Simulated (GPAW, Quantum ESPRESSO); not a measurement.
# Ti L₃ ELNES/XANES of TiS2 (P-3m1) from DFT, part 2 of 5

Do two independent programs agree on the Ti L₃ edge of TiS2 (P-3m1)? The same cell and functional are run with XSpectra and with GPAW.

Quantum ESPRESSO 7.5 and GPAW 26.7.0; core-hole supercells, plane-wave PAW LDA.

So far. Step 2 (The field without a hole (Quantum ESPRESSO)): The mesh shows no gap, so the system is treated as a metal and the core electron is put at the Fermi level (neutral cell). Step 3 (Spectrum without a core hole, Ti atom 1 (Quantum …): Main maxima below 30 eV (height): 1.6 eV (5.14), 3.3 eV (3.64) and 9.5 eV (0.78). At an L edge the dipole rule selects empty d (and weakly s) states on the absorber, and the strong line at the onset measures the empty part of its d band.

The database entry behind the starting cell is an old determination (1949), so it need not match the best structure at ambient conditions.

## (6) The atom with a core hole (Quantum ESPRESSO)

Level of this step: all-electron atom with a core hole and its PAW potential, LDA, scalar-relativistic (Quantum ESPRESSO).

The final state has one core electron fewer, so a PAW data set is made for an atom with that hole.

Ti.lda-nx-kjpaw-2pch.ld1.in reads:

```
&input
   title='Ti', zed=22., rel=1, iswitch=3, dft='PZ',
   config='1s2 2s2 2p5 3s2 3p6 4s2 4p0 3d3'
/
&inputp
   file_pseudopw='Ti.lda-nx-kjpaw-2pch.UPF', author='',
   lpaw=.true.,
   pseudotype=3,
   lloc=-1,
   rcloc=2.55,
   which_augfun='PSQ',
   rmatch_augfun_nc=.true.,
   nlcc=.true.,
   new_core_ps=.true.,
   rcore=1.3,
   tm=.true.,
   zval=5,
   lgipaw_reconstruction=.true., use_paw_as_gipaw=.true.
/
6
4S  1  0  2.00  0.00  2.00  2.75  0.0
4S  1  0  0.00  3.00  2.00  2.75  0.0
4P  2  1  0.00  0.00  2.00  2.75  0.0
4P  2  1  0.00  3.00  2.00  2.75  0.0
3D  3  2  3.00  0.00  1.20  2.30  0.0
3D  3  2  0.00  0.30  1.20  2.30  0.0
```

Command:

```console
$ ld1.x < Ti.lda-nx-kjpaw-2pch.ld1.in > Ti.lda-nx-kjpaw-2pch.ld1.out
```

Log:

```text
     [... banner and references ...]
PAW data will be used for GIPAW calculation
     --------------------------- All-electron run ----------------------------

     Ti
     scalar relativistic calculation

     atomic number is 22.00
     dft =PZ   lsd =0 sic =0 latt =0  beta=0.20 tr2=1.0E-14
     Exchange-correlation= PZ
                           (   1   1   0   0   0   0   0)
     mesh =1177 r(mesh) = 100.37945 a.u. xmin = -7.00 dx = 0.01250
     1 Ry =  13.60569312 eV, c = 137.03599908

     n l     nl                  e(Ry)          e(Ha)          e(eV)
     1 0     1S 1( 2.00)      -361.1684      -180.5842     -4913.9465
     2 0     2S 1( 2.00)       -41.6220       -20.8110      -566.2955
     2 1     2P 1( 5.00)       -35.2108       -17.6054      -479.0671
[...]
final scf error:  6.9E-15 reached in  28 iterations

     Etot =   -1669.921431 Ry,    -834.960716 Ha,  -22720.438531 eV

     Ekin =    1683.215275 Ry,     841.607638 Ha,   22901.310492 eV
     Encl =   -3958.662026 Ry,   -1979.331013 Ha,  -53860.340706 eV
     Eh   =     682.742160 Ry,     341.371080 Ha,    9289.180305 eV
     Exc  =     -77.216839 Ry,     -38.608420 Ha,   -1050.588622 eV

     normalization and overlap integrals

     s(1S/1S) =  1.000000  <r> =   0.0697  <r2> =    0.0065  r(max) =   0.0455
     s(1S/2S) = -0.002217
     s(1S/3S) = -0.000816
     s(1S/4S) = -0.000220
     s(2S/2S) =  1.000000  <r> =   0.3209  <r2> =    0.1216  r(max) =   0.2682
[...]
s(2P/2P) =  1.000000  <r> =   0.2840  <r2> =    0.0992  r(max) =   0.2169
     s(2P/3P) = -0.000362
     s(2P/4P) = -0.000071
     s(3S/3S) =  1.000000  <r> =   0.9781  <r2> =    1.1052  r(max) =   0.8470
[...]
Ekin =    1683.215275 Ry,     841.607638 Ha,   22901.310492 eV
     Encl =   -3958.662026 Ry,   -1979.331013 Ha,  -53860.340706 eV
     Eh   =     682.742160 Ry,     341.371080 Ha,    9289.180305 eV
     Exc  =     -77.216839 Ry,     -38.608420 Ha,   -1050.588622 eV

     normalization and overlap integrals

[...]
s(2S/4S) = -0.000121
     s(2P/2P) =  1.000000  <r> =   0.2840  <r2> =    0.0992  r(max) =   0.2169
     s(2P/3P) = -0.000362
     s(2P/4P) = -0.000071
     s(3S/3S) =  1.000000  <r> =   0.9781  <r2> =    1.1052  r(max) =   0.8470
     s(3S/4S) = -0.000069
     s(3P/3P) =  1.000000  <r> =   1.0395  <r2> =    1.2761  r(max) =   0.8685
     s(3P/4P) = -0.000042
     s(4S/4S) =  1.000000  <r> =   3.4207  <r2> =   13.5261  r(max) =   2.8122
     s(4P/4P) =  1.000000  <r> =   4.6894  <r2> =   25.9415  r(max) =   3.7023
     s(3D/3D) =  1.000000  <r> =   1.3869  <r2> =    2.5808  r(max) =   0.8685

     ------------------------ End of All-electron run ------------------------

     ---------------------- Testing the pseudopotential ----------------------

     Ti
     scalar relativistic calculation

     atomic number is 22.00   valence charge is  5.00
     dft = SLA  PZ   NOGX NOGC   lsd =0 sic =0 latt =0  beta=0.20 tr2=1.0E-14
     mesh =1177 r(mesh) = 100.37945 xmin = -7.00 dx = 0.01250

     n l     nl             e AE (Ry)        e PS (Ry)    De AE-PS (Ry)
[...]
2 1     4P   1( 0.00)       -0.11300       -0.11300       -0.00000
     3 2     3D   1( 3.00)       -0.46232       -0.46232        0.00000

     eps = 1.9E-18  iter =  4

     Etot =   -1669.921431 Ry,    -834.960716 Ha,  -22720.438531 eV
     Etotps =   -84.204218 Ry,     -42.102109 Ha,   -1145.656746 eV

     Ekin =      31.994201 Ry,      15.997100 Ha,     435.303276 eV
     Encl =     -50.153961 Ry,     -25.076980 Ha,    -682.379399 eV
     Ehrt =      11.172380 Ry,       5.586190 Ha,     152.007980 eV
     Ecxc =     -77.216838 Ry,     -38.608419 Ha,   -1050.588603 eV
     (Ecc =     -16.183171 Ry,      -8.091586 Ha,    -220.183265 eV)

     ---------------------- End of pseudopotential test ----------------------
```

Elapsed: 0.77 s, on 1 MPI rank of Arm Neoverse V1, shared host; peak memory 0.12 GiB.

## (7) Supercell with XCH, Ti atom 1 (Quantum ESPRESSO)

The holes are 6.6 Å apart. The excited electron is kept in the cell, where it fills the lowest empty states and screens the hole.

scf.in reads:

```
&control
   calculation='scf', prefix='x', pseudo_dir='../pp', outdir='tmp', tprnfor=.true.
/
&system
   ibrav=0, nat=12, ntyp=3, nbnd=40
   ecutwfc=40, ecutrho=330
   occupations='smearing', smearing='mv', degauss=0.015
/
&electrons
   conv_thr=1.2e-07, electron_maxstep=120
   mixing_beta=0.5
/
ATOMIC_SPECIES
Ti0 1.0 Ti.lda-nx-kjpaw-2pch.UPF
Ti 1.0 Ti.lda-nx-kjpaw.UPF
S 1.0 S.lda-nl-kjpaw.UPF
CELL_PARAMETERS angstrom
  -3.41200000 0.00000000 -5.69500000
  3.41200000 0.00000000 -5.69500000
  3.41200000 -5.90975736 0.00000000
ATOMIC_POSITIONS crystal
Ti0  0.00000000 0.00000000 0.00000000
Ti   0.00000000 0.00000000 0.50000000
Ti   0.50000000 0.50000000 0.00000000
Ti   0.50000000 0.50000000 0.50000000
S    0.29166667 0.95833333 0.83333333
S    0.29166667 0.95833333 0.33333333
S    0.79166667 0.45833333 0.83333333
S    0.79166667 0.45833333 0.33333333
S    0.70833333 0.04166667 0.66666667
S    0.70833333 0.04166667 0.16666667
S    0.20833333 0.54166667 0.66666667
S    0.20833333 0.54166667 0.16666667
K_POINTS automatic
5 5 5 0 0 0
```

Command:

```console
$ OMP_NUM_THREADS=1 mpirun --oversubscribe --bind-to none -np 4 pw.x -nk 4 -in scf.in > scf.out
```

Log:

```text
     [... banner and references ...]
[banner, memory and clock lines left out]
using ibrav=0 with symmetry is DISCOURAGED, use correct ibrav instead

     G-vector sticks info

     bravais-lattice index     =            0
     lattice parameter (alat)  =      12.5457  a.u.
     unit-cell volume          =    1549.8833 (a.u.)^3
     number of atoms/cell      =           12
     number of atomic types    =            3
     number of electrons       =        65.00
     number of Kohn-Sham states=           40
     kinetic-energy cutoff     =      40.0000  Ry
     charge density cutoff     =     330.0000  Ry
     scf convergence threshold =      1.2E-07
     mixing beta               =       0.5000
     number of iterations used =            8  plain     mixing
     Exchange-correlation= SLA  PZ   NOGX NOGC
                           (   1   1   0   0   0   0   0)

     celldm(1)=  12.545671  celldm(2)=   0.000000  celldm(3)=   0.000000
     celldm(4)=   0.000000  celldm(5)=   0.000000  celldm(6)=   0.000000

     crystal axes: (cart. coord. in units of alat)
               a(1) = (  -0.513942   0.000000  -0.857825 )
               a(2) = (   0.513942   0.000000  -0.857825 )
               a(3) = (   0.513942  -0.890173   0.000000 )

     reciprocal axes: (cart. coord. in units 2 pi/alat)
               b(1) = ( -0.972873 -0.561688 -0.582869 )
               b(2) = (  0.972873  0.561688 -0.582869 )
               b(3) = (  0.000000 -1.123377 -0.000000 )

     PseudoPot. #1 for Ti:     Pseudo is Projector augmented-wave + core cor, Zval =  5.0

     PseudoPot. #2 for Ti:     Pseudo is Projector augmented-wave + core cor, Zval =  4.0

[...]
estimated scf accuracy    <       0.00000026 Ry

     iteration # 16     ecut=    40.00 Ry     beta= 0.50
     Davidson diagonalization with overlap
     ethr =  4.04E-10,  avg # of iterations =  1.5

     End of self-consistent calculation

          k = 0.0000 0.0000-0.0000 (  6619 PWs)   bands (ev):

    -7.7774  -6.1790  -6.1784  -6.1167  -6.0430  -6.0360  -5.8726  -5.8601
     0.5678   0.5933   0.6081   0.7025   1.4155   1.4204   2.2133   2.9691
     3.0397   3.0726   3.1302   3.1360   3.1647   3.1663   3.2715   3.3012
     4.3682   4.7016   4.7060   4.7141   4.7149   5.5641   5.5688   5.7957
     5.9575   6.0531   6.0533   6.1886   6.2240   6.5778   6.9453   6.9509

     [... bands of 38 further k-points ...]

     the Fermi energy is     5.9105 ev

!    total energy              =    -848.06624079 Ry
     total all-electron energy =    -13151.669157 Ry
     estimated scf accuracy    <       0.00000004 Ry
     smearing contrib. (-TS)   =      -0.00269916 Ry
     internal energy E=F+TS    =    -848.06354163 Ry

     The total energy is F=E-TS. E is the sum of the following terms:
     one-electron contribution =      29.21943534 Ry
     hartree contribution      =      25.30623489 Ry
     xc contribution           =    -123.15494895 Ry
     ewald contribution        =    -192.78257928 Ry
     one-center paw contrib.   =    -586.65168362 Ry

     convergence has been achieved in  16 iterations

     Forces acting on atoms (cartesian axes, Ry/au):

     atom    1 type  1   force =     0.00000000   -0.00000000   -0.00000000
     atom    2 type  2   force =     0.00000000    0.00000000   -0.00000000
     atom    3 type  2   force =     0.00000000    0.00000000   -0.00000000
[...]
atom   11 type  3   force =     0.00000000   -0.00025394   -0.01096563
     atom   12 type  3   force =     0.00829350    0.00507642   -0.01527934

     Total force =     0.046950     Total SCF correction =     0.000334

     XML data file, charge density, pseudopotentials, collected wavefunctions
```

Elapsed: 2.6 min, on 4 MPI ranks; peak memory 0.32 GiB; 10 min of CPU time.

Energy with the hole: -178937.575 eV, cores included.

(Continued in part 3 of 5.)

[Banner, clock and machine lines of the logs are left out without a mark of their own.]

[Logs are printed without paths, hosts, clocks, repeated set-up lines and the standing remarks that a program may print on its own settings, such as how far it seeks lower states.]

[Hosts, paths, dates, database ids (printed as entryN), source tags and the programs' standing remarks are cut or masked in the printed files.]

[Lists of maxima count a maximum above −3 eV only where it reaches 4 % of the highest in the window and stands out from its surroundings by 2 % of it (1.5 % where it reaches 55 %); shoulders and weaker maxima are passed over, and of the rest the first, up to two pre-edge ones and the few strongest are named.]
